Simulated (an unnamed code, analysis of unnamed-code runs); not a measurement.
# Al2ZnS4 (Fd-3m): V_S, q = 0

How does the lattice of Al2ZnS4 (Fd-3m) respond to V_S at charge 0, and which states lie at the filling edge? The model is a cell of 56 host atoms with 1 S taken out.

Program: the unnamed code. Level of theory: plane-wave PAW DFT, PBEsol; relaxation and single points of a defect supercell. Results are calculated unless marked as measured.

## (1) The structure

The cell holds 55 atoms: 16 Al, 8 Zn and 31 S. Cell: a = 9.974 Å, b = 9.974 Å, c = 9.974 Å, α = 90.0°, β = 90.0°, γ = 90.0°. It derives from Al2ZnS4 (space group Fd-3m). Nearest the centre at fractional (0.384, 0.616, 0.616): Zn18 at 2.32 Å, Al1 at 2.41 Å, Al12 at 2.41 Å, Al6 at 2.41 Å, S32 at 3.27 Å, S55 at 3.27 Å, S50 at 3.27 Å, S40 at 3.53 Å.

Known beforehand: the electronic dielectric constant, 6.54, and the static one, 11.03, from a response run on this crystal (DFPT, PBEsol) at that run's own cell.

The cell's shortest repeat is 10.0 Å.

## (2) Relaxing the atoms, PBEsol

Random displacements of about 0.05 Å break the site symmetry at the start, so that the relaxation can reach a distorted minimum if there is one. Forces are taken at the zone centre alone.

The input, q0.relax_smeared/input.yaml:

```yaml
crystal:
  lattice:
    - [9.97351626, 0.0, 0.0]
    - [0.0, 9.97351626, 0.0]
    - [0.0, 0.0, 9.97351626]
  atoms:
    - { symbol: Al, position: [0.375, 0.375, 0.625] }
    - { symbol: Al, position: [0.375, 0.875, 0.125] }
    - { symbol: Al, position: [0.875, 0.375, 0.125] }
    - { symbol: Al, position: [0.875, 0.875, 0.625] }
    - { symbol: Al, position: [0.375, 0.125, 0.875] }
    - { symbol: Al, position: [0.375, 0.625, 0.375] }
    - { symbol: Al, position: [0.875, 0.125, 0.375] }
    - { symbol: Al, position: [0.875, 0.625, 0.875] }
    - { symbol: Al, position: [0.125, 0.125, 0.625] }
    - { symbol: Al, position: [0.125, 0.625, 0.125] }
    - { symbol: Al, position: [0.625, 0.125, 0.125] }
    - { symbol: Al, position: [0.625, 0.625, 0.625] }
    - { symbol: Al, position: [0.125, 0.375, 0.875] }
    - { symbol: Al, position: [0.125, 0.875, 0.375] }
    - { symbol: Al, position: [0.625, 0.375, 0.375] }
    - { symbol: Al, position: [0.625, 0.875, 0.875] }
    - { symbol: Zn, position: [0.25, 0.25, 0.25] }
    - { symbol: Zn, position: [0.25, 0.75, 0.75] }
    - { symbol: Zn, position: [0.75, 0.25, 0.75] }
    - { symbol: Zn, position: [0.75, 0.75, 0.25] }
    - { symbol: Zn, position: [0.0, 0.0, 0.0] }
    - { symbol: Zn, position: [0.0, 0.5, 0.5] }
    - { symbol: Zn, position: [0.5, 0.0, 0.5] }
    - { symbol: Zn, position: [0.5, 0.5, 0.0] }
    - { symbol: S, position: [0.38407402, 0.11592598, 0.11592598] }
    - { symbol: S, position: [0.38407402, 0.61592598, 0.61592598] }
    - { symbol: S, position: [0.88407402, 0.11592598, 0.61592598] }
    - { symbol: S, position: [0.88407402, 0.61592598, 0.11592598] }
    - { symbol: S, position: [0.36592598, 0.36592598, 0.86592598] }
    - { symbol: S, position: [0.36592598, 0.86592598, 0.36592598] }
    - { symbol: S, position: [0.86592598, 0.36592598, 0.36592598] }
    - { symbol: S, position: [0.86592598, 0.86592598, 0.86592598] }
    - { symbol: S, position: [0.38407402, 0.38407402, 0.38407402] }
    - { symbol: S, position: [0.38407402, 0.88407402, 0.88407402] }
    - { symbol: S, position: [0.88407402, 0.38407402, 0.88407402] }
    - { symbol: S, position: [0.88407402, 0.88407402, 0.38407402] }
    - { symbol: S, position: [0.36592598, 0.13407402, 0.63407402] }
    - { symbol: S, position: [0.36592598, 0.63407402, 0.13407402] }
    - { symbol: S, position: [0.86592598, 0.13407402, 0.13407402] }
    - { symbol: S, position: [0.86592598, 0.63407402, 0.63407402] }
    - { symbol: S, position: [0.13407402, 0.36592598, 0.63407402] }
    - { symbol: S, position: [0.13407402, 0.86592598, 0.13407402] }
    - { symbol: S, position: [0.63407402, 0.36592598, 0.13407402] }
    - { symbol: S, position: [0.63407402, 0.86592598, 0.63407402] }
    - { symbol: S, position: [0.13407402, 0.13407402, 0.86592598] }
    - { symbol: S, position: [0.13407402, 0.63407402, 0.36592598] }
    - { symbol: S, position: [0.63407402, 0.13407402, 0.36592598] }
    - { symbol: S, position: [0.63407402, 0.63407402, 0.86592598] }
    - { symbol: S, position: [0.11592598, 0.38407402, 0.11592598] }
    - { symbol: S, position: [0.11592598, 0.88407402, 0.61592598] }
    - { symbol: S, position: [0.61592598, 0.38407402, 0.61592598] }
    - { symbol: S, position: [0.61592598, 0.88407402, 0.11592598] }
    - { symbol: S, position: [0.11592598, 0.11592598, 0.38407402] }
    - { symbol: S, position: [0.11592598, 0.61592598, 0.88407402] }
    - { symbol: S, position: [0.61592598, 0.11592598, 0.88407402] }
    - { symbol: S, position: [0.61592598, 0.61592598, 0.38407402] }
  supercell: [1, 1, 1]
  defects: [{ vacancy: 25 }]
basis:
  ecutwfc: 420
  xc_grid: 2
hamiltonian:
  xc: pbesol
  pseudopotentials: { kind: paw, paw: { folder: soft_1 }, xc_functional: pbe }
kpoints:
  mp_grid: { grid: [1, 1, 1] }
scf:
  occupations: { method: fermi_dirac, width: 0.01 }
  max_iter: 80
output:
  forces: true
  charged_corrections: { epsilon: 6.54, static_epsilon: 11.03 }
relax:
  f_tol: 0.01
  max_steps: 80
  random_displacement: { amplitude: 0.05, seed: 3478 }
checkpoint:
  write: "../q0.relax_smeared.run"
  compress: false
  write_wavefunctions: true
  write_every: 100000
```

Run with:

```bash
$ dft run input.yaml --threads 4 --pin off --max-ram 11304MiB --backend cpu --events-out ev --progress --plain --runs-dir out
```

Numbers of over 12 decimals in the logs are rounded to 6 here.

The log of the run:

```text
[... repeated set-up lines and file paths are left out, and long positions are rounded to six places ...]
Engine: dft, aarch64-unknown-linux-gnu
Pseudopotentials: kind: paw
Pseudopotential: Al, paw, valence charge 3, recommended cutoff 420 eV (normal), soft_1/Al.paw
Pseudopotential: Zn, paw, valence charge 12, recommended cutoff 420 eV (normal), soft_1/Zn.paw
Pseudopotential: S, paw, valence charge 6, recommended cutoff 420 eV (normal), soft_1/S.paw
Functional definition: PBEsol
  exchange = pbesol_x
  correlation = pbesol_c
Crystal: 55 atoms, lattice volume = 992.076 Å³
Basis set: ecut = 420 eV, 19381 PW (Γ), exchange–correlation on 144×144×144 points (8 copies of the dense FFT grid, shifted against one another)
Bands: 220, of which v1, the nominal top of the filled ones, is band 165 counted from 1 (164 counted from 0)
Symmetry: 1 space group operations
k-points: 1
Non-local potential: Al, projectors of the file, l = 0: 2, l = 1: 2, l = 2: 1
Non-local potential: Zn, projectors of the file, l = 0: 2, l = 1: 2, l = 2: 3, l = 3: 1
Non-local potential: S, projectors of the file, l = 0: 2, l = 1: 2, l = 2: 1
PAW form: soft (Blöchl's): semilocal exchange-correlation on the pseudo side does not see the compensation charge
PAW frozen core: Al, regenerated for the run's functional, and the local potential with it (the file was generated under x = pbe(κ = 0.804, μ = 0.219515), c = pbe(β = 0.066725))
PAW frozen core: Zn, regenerated for the run's functional, and the local potential with it (the file was generated under x = pbe(κ = 0.804, μ = 0.219515), c = pbe(β = 0.066725))
PAW frozen core: S, regenerated for the run's functional, and the local potential with it (the file was generated under x = pbe(κ = 0.804, μ = 0.219515), c = pbe(β = 0.066725))
PAW one-centre angular grid: Al, 110 points (default); XC on 64 Gauss nodes
PAW one-centre angular grid: Zn, 590 points (default); XC on 64 Gauss nodes
PAW one-centre angular grid: S, 110 points (default); XC on 64 Gauss nodes
Initial density: superposition of atomic densities (chi_scale 0.1, normalization cell, long waves kept (reshape's long-wave potential 0.15 eV rms))
Initial wavefunctions: pseudopotential atomic-orbital guess
Functional: x = pbesol(κ = 0.804, μ = 0.123457), c = pbesol(β = 0.046)
SCF iter   1: F=—  HF=-62130.907241 eV  |F-HF|=—  |Δ(HF+E_count)|=         —  Δρ=4.91e-2  dr2=1.78e1  ethr=3.10e-3  ⟨swp⟩=8.0  Hψ=1135  notcnv=0  defer=40
preconditioner: auto → Resta (q_TF=auto, 2.271 Å⁻¹)  ε∞=4.8  [insulator: Δε(μ)=1.235 eV  Ē_g=11.036 eV  σ=0.010 eV  W_gap=1.00  n_scr=178 (ndim 8)  ℏωp=21.4 eV  f_vac=0.000  D(μ)=0.00/eV (n_scr^D=0)  ε∞_Penn≈4.8]
SCF iter   2: F=—  HF=-62126.478101 eV  |F-HF|=—  |Δ(HF+E_count)|=    4.43e0  Δρ=1.97e-2  dr2=3.41e0  ethr=3.10e-3  ⟨swp⟩=2.0  Hψ=396  notcnv=0  defer=46
SCF iter   3: F=—  HF=-62125.637257 eV  |F-HF|=—  |Δ(HF+E_count)|=   8.41e-1  Δρ=1.22e-2  dr2=1.03e0  ethr=1.03e-3  ⟨swp⟩=2.0  Hψ=391  notcnv=0  defer=51
SCF iter   4: F=—  HF=-62125.349609 eV  |F-HF|=—  |Δ(HF+E_count)|=   2.88e-1  Δρ=4.26e-3  dr2=1.02e-1  ethr=3.11e-4  ⟨swp⟩=2.0  Hψ=307  notcnv=0  defer=51
SCF iter   5: F=—  HF=-62125.358846 eV  |F-HF|=—  |Δ(HF+E_count)|=   9.24e-3  Δρ=6.82e-4  dr2=5.13e-3  ethr=3.09e-5  ⟨swp⟩=2.0  Hψ=390  notcnv=0  defer=51
SCF iter   6: F=—  HF=-62125.360032 eV  |F-HF|=—  |Δ(HF+E_count)|=   1.19e-3  Δρ=5.23e-4  dr2=1.66e-3  ethr=1.55e-6  ⟨swp⟩=2.0  Hψ=307  notcnv=0  defer=51
SCF iter   7: F=—  HF=-62125.360987 eV  |F-HF|=—  |Δ(HF+E_count)|=   9.55e-4  Δρ=2.43e-4  dr2=4.61e-4  ethr=5.03e-7  ⟨swp⟩=2.0  Hψ=306  notcnv=0  defer=51
SCF iter   8: F=—  HF=-62125.361185 eV  |F-HF|=—  |Δ(HF+E_count)|=   1.97e-4  Δρ=5.42e-5  dr2=6.24e-5  ethr=1.40e-7  ⟨swp⟩=2.0  Hψ=303  notcnv=0  defer=51
SCF iter   9: F=—  HF=-62125.361214 eV  |F-HF|=—  |Δ(HF+E_count)|=   2.98e-5  Δρ=3.33e-5  dr2=6.26e-6  ethr=1.89e-8  ⟨swp⟩=2.0  Hψ=303  notcnv=0  defer=51
SCF iter  10: F=-62125.361215 eV  HF=-62125.361218 eV  |F-HF|=2.71e-6  |Δ(HF+E_count)|=   3.62e-6  Δρ=1.81e-5  dr2=1.84e-6  ethr=7.58e-10  ⟨swp⟩=5.0  Hψ=817  notcnv=0
SCF 1 converged in 10 iterations: F = -62125.361215 eV  dr2 = 1.84e-6
  greatest PAW one-centre occupation: 0.984 electrons in one spin orbital (limit 2), on the Zn atom at site 17 (counted from 0), in its partial waves of l = 2
relax step   1: F+E_penalty+E_count = -62125.36121526 eV  Δ(F+E_penalty+E_count) = +0.000e0 eV  max|allowed force component| = 8.213e-1 eV/Å  Δτ_max = 0.0000 Å  (10 SCF iters, dr2 threshold 2.50e-6 eV, accepted)
[... the SCF cycles and remarks between the steps are left out from here to the last step ...]
relax step   2: F+E_penalty+E_count = -62126.04312191 eV  Δ(F+E_penalty+E_count) = -6.819e-1 eV  max|allowed force component| = 4.083e-1 eV/Å  Δτ_max = 0.1652 Å  (6 SCF iters, dr2 threshold 4.22e-5 eV, accepted)
relax step   3: F+E_penalty+E_count = -62126.28643224 eV  Δ(F+E_penalty+E_count) = -2.433e-1 eV  max|allowed force component| = 3.451e-1 eV/Å  Δτ_max = 0.1741 Å  (7 SCF iters, dr2 threshold 1.04e-5 eV, accepted)
relax step   4: F+E_penalty+E_count = -62126.41212796 eV  Δ(F+E_penalty+E_count) = -1.257e-1 eV  max|allowed force component| = 2.137e-1 eV/Å  Δτ_max = 0.1901 Å  (5 SCF iters, dr2 threshold 2.94e-5 eV, accepted)
relax step   5: F+E_penalty+E_count = -62126.48527581 eV  Δ(F+E_penalty+E_count) = -7.315e-2 eV  max|allowed force component| = 1.171e-1 eV/Å  Δτ_max = 0.1943 Å  (5 SCF iters, dr2 threshold 1.75e-5 eV, accepted)
relax step   6: F+E_penalty+E_count = -62126.51923484 eV  Δ(F+E_penalty+E_count) = -3.396e-2 eV  max|allowed force component| = 1.143e-1 eV/Å  Δτ_max = 0.1886 Å  (6 SCF iters, dr2 threshold 4.12e-6 eV, accepted)
relax step   7: F+E_penalty+E_count = -62126.52795666 eV  Δ(F+E_penalty+E_count) = -8.722e-3 eV  max|allowed force component| = 4.067e-2 eV/Å  Δτ_max = 0.1362 Å  (6 SCF iters, dr2 threshold 3.92e-6 eV, accepted)
relax step   8: F+E_penalty+E_count = -62126.53064057 eV  Δ(F+E_penalty+E_count) = -2.684e-3 eV  max|allowed force component| = 1.623e-2 eV/Å  Δτ_max = 0.0396 Å  (7 SCF iters, dr2 threshold 2.09e-7 eV, accepted)
SCF iter   1: F=—  HF=-62126.530408 eV  |F-HF|=—  |Δ(HF+E_count)|=         —  Δρ=2.29e-4  dr2=3.80e-4  ethr=1.60e-6  ⟨swp⟩=6.0  Hψ=615  notcnv=0  defer=51
SCF iter   2: F=—  HF=-62126.530310 eV  |F-HF|=—  |Δ(HF+E_count)|=   9.82e-5  Δρ=1.19e-4  dr2=8.44e-5  ethr=1.15e-7  ⟨swp⟩=2.0  Hψ=346  notcnv=0  defer=51
SCF iter   3: F=—  HF=-62126.531016 eV  |F-HF|=—  |Δ(HF+E_count)|=   7.07e-4  Δρ=5.14e-5  dr2=1.48e-5  ethr=2.56e-8  ⟨swp⟩=3.0  Hψ=304  notcnv=0  defer=51
SCF iter   4: F=—  HF=-62126.531009 eV  |F-HF|=—  |Δ(HF+E_count)|=   7.18e-6  Δρ=1.27e-5  dr2=1.54e-6  ethr=4.49e-9  ⟨swp⟩=3.0  Hψ=268  notcnv=0  defer=51
SCF iter   5: F=—  HF=-62126.531009 eV  |F-HF|=—  |Δ(HF+E_count)|=   7.86e-8  Δρ=3.49e-6  dr2=1.32e-7  ethr=4.67e-10  ⟨swp⟩=2.0  Hψ=303  notcnv=0  defer=51
SCF iter   6: F=-62126.531009 eV  HF=-62126.531009 eV  |F-HF|=3.47e-8  |Δ(HF+E_count)|=   1.39e-8  Δρ=2.11e-6  dr2=3.16e-8  ethr=3.03e-11  ⟨swp⟩=5.0  Hψ=752  notcnv=0
SCF 9 converged in 6 iterations: F = -62126.531009 eV  dr2 = 3.16e-8
relax step   9: F+E_penalty+E_count = -62126.53100911 eV  Δ(F+E_penalty+E_count) = -3.685e-4 eV  max|allowed force component| = 3.267e-3 eV/Å  Δτ_max = 0.0089 Å  (6 SCF iters, accepted)
NSCF: frozen V_eff on 1 k-points
the band table was solved once a step of the walk had ended and its energy, with any forces and stress, was formed, with the checks that follow a solve (1111 applications of the Hamiltonian). They found nothing against the state; [...]
SCF converged after 6 iterations
Free energy (F): -62126.531009 eV
Harris-Foulkes:  -62126.531009 eV  (|F-HF|=3.47e-8)
Internal energy: -62126.531009 eV  (E = F + TS)
E sigma→0 (E₀):  -62126.531009 eV
Fermi energy:    7.345180 eV
--- Per-component energies (eV) ---
  E_band       = 252.426120
  E_kinetic    = 4885.331954
  E_local      = -22161.132820  (includes V_loc(G=0)·N_el)
  E_nonlocal   = 7783.651545
  E_hartree    = 8464.744865
  E_xc         = -3977.083844
  E_vxc        = -3478.722649  (∫ρ·V_xc dr)
  E_paw        = -40542.901700  (= ΣΔE_a)
  E_vpaw       = -3706.183323  (= ΣTr[D̂ρ^β])
  E_aug_tail   = -0.001921  (compensation charges beyond the density's cutoff)
  E_ewald      = -16587.744589
  E_core_change = 8.605502  (= ΣΔE_core)
  E_smearing   = -0.000000  (= −TS)
  E_closure    = -0.000000  (closes the sum)
  Σ components = -62126.531009   (vs F -62126.531009, Δ=0.00e0)
--- Forces (eV/Å), atoms counted from 1 ---
  atom   1  Al     0.00151479    -0.00048690    -0.00074340
  atom   2  Al    -0.00083739    -0.00050320    -0.00024940
  [... 3 atoms left out ...]
  atom   6  Al     0.00167625    -0.00186396    -0.00030249
  [... 5 atoms left out ...]
  atom  12  Al     0.00005485    -0.00213479    -0.00146659
  [... 5 atoms left out ...]
  atom  18  Zn    -0.00154005     0.00045498    -0.00061731
  [... 9 atoms left out ...]
  atom  28  S     -0.00015152    -0.00097367     0.00067985
  [... 3 atoms left out ...]
  atom  32  S     -0.00276301    -0.00249715    -0.00202061
  [... 10 atoms left out ...]
  atom  43  S     -0.00094783    -0.00017492    -0.00023126
  [... 3 atoms left out ...]
  atom  47  S     -0.00028023    -0.00017315     0.00027902
  [... 2 atoms left out ...]
  atom  50  S      0.00094135    -0.00068258     0.00245198
  [... 4 atoms left out ...]
  atom  55  S      0.00101288     0.00326709    -0.00181559
  max |Σ_I F_I| component: 1.75e-5 eV/Å
--- Band table (eV) ---
  k-point 0: bands = ["-7.8304", "-7.0949", "-7.0946", "-7.0719", [... 212 left out ...] "13.2898", "13.2898", "13.3825", "13.3826"]
--- Relaxed structure (9 steps of the walk, 9 accepted, 0 SCFs on fresh bases) ---
  F+E_penalty+E_count = -62126.53100911 eV   max|allowed force component| = 3.267e-3 eV/Å
  atoms:
    - { symbol: Al, position: [0.371382, 0.368878, 0.628980] }
    - { symbol: Al, position: [0.373881, 0.875881, 0.119079] }
    [... 3 atoms left out ...]
    - { symbol: Al, position: [0.371389, 0.629754, 0.368143] }
    [... 5 atoms left out ...]
    - { symbol: Al, position: [0.632191, 0.629748, 0.628992] }
    [... 5 atoms left out ...]
    - { symbol: Zn, position: [0.305731, 0.695520, 0.694831] }
    [... 9 atoms left out ...]
    - { symbol: S, position: [0.364599, 0.366857, 0.866182] }
    [... 3 atoms left out ...]
    - { symbol: S, position: [0.379181, 0.392540, 0.391774] }
    [... 10 atoms left out ...]
    - { symbol: S, position: [0.634279, 0.866953, 0.635784] }
    [... 3 atoms left out ...]
    - { symbol: S, position: [0.634282, 0.636533, 0.866201] }
    [... 2 atoms left out ...]
    - { symbol: S, position: [0.608606, 0.392508, 0.621189] }
    [... 4 atoms left out ...]
    - { symbol: S, position: [0.608617, 0.621942, 0.391763] }
```

Run time: 45 s. Hardware: 4 threads of Arm Neoverse V2, shared host; peak memory 1 GiB.

Step by step:

```csv
step,energy less that of the first step (eV),largest force component (eV/Å)
1,0.0000,0.8213
2,-0.6819,0.4083
3,-0.9252,0.3451
4,-1.0509,0.2137
5,-1.1241,0.1171
6,-1.1580,0.1143
7,-1.1667,0.0407
8,-1.1694,0.0162
9,-1.1698,0.0033
```

The atoms that moved most (Å, from the sites as typed, ahead of the random displacement, the mean shift of all atoms taken out):

| atom | dx | dy | dz | length |
| --- | --- | --- | --- | --- |
| Zn18 | 0.553 | -0.552 | -0.551 | 0.956 |
| S32 | -0.052 | 0.076 | 0.076 | 0.119 |
| S50 | -0.076 | 0.076 | 0.052 | 0.119 |
| S55 | -0.076 | 0.052 | 0.076 | 0.119 |
| Al1 | -0.039 | -0.069 | 0.039 | 0.089 |
| Al6 | -0.039 | 0.039 | -0.069 | 0.089 |
| Al12 | 0.069 | 0.039 | 0.039 | 0.088 |
| S33 | -0.010 | -0.047 | -0.046 | 0.066 |

The largest force component ends at 0.0033 eV/Å, within the tolerance of 0.01 eV/Å. The energy fell by 1.17 eV, counted from the randomly displaced start.

Neighbours of the ideal centre at the end:

```
atom  distance (Å)
Zn18         1.364
 Al1         2.471
 Al6         2.478
Al12         2.482
 S32         3.157
 S50         3.160
 S55         3.165
 S40         3.524
 S28         3.527
 S45         3.530
 S47         3.536
 S29         3.538
 S43         3.540
```

(Continued in part 2 of 2.)

[Logs are printed without paths, hosts, clocks, repeated set-up lines and the standing remarks that a program may print on its own settings, such as how far it seeks lower states.]

[Hosts, paths, dates, database ids (printed as entryN), source tags and the programs' standing remarks are cut or masked in the printed files.]

[A defect's name tells the site on which it was built; relaxed atoms can leave that site.]

[For some hosts the program warned that the k-mesh of the response run may be too coarse for force constants and the static dielectric constant; such warnings are not shown here.]
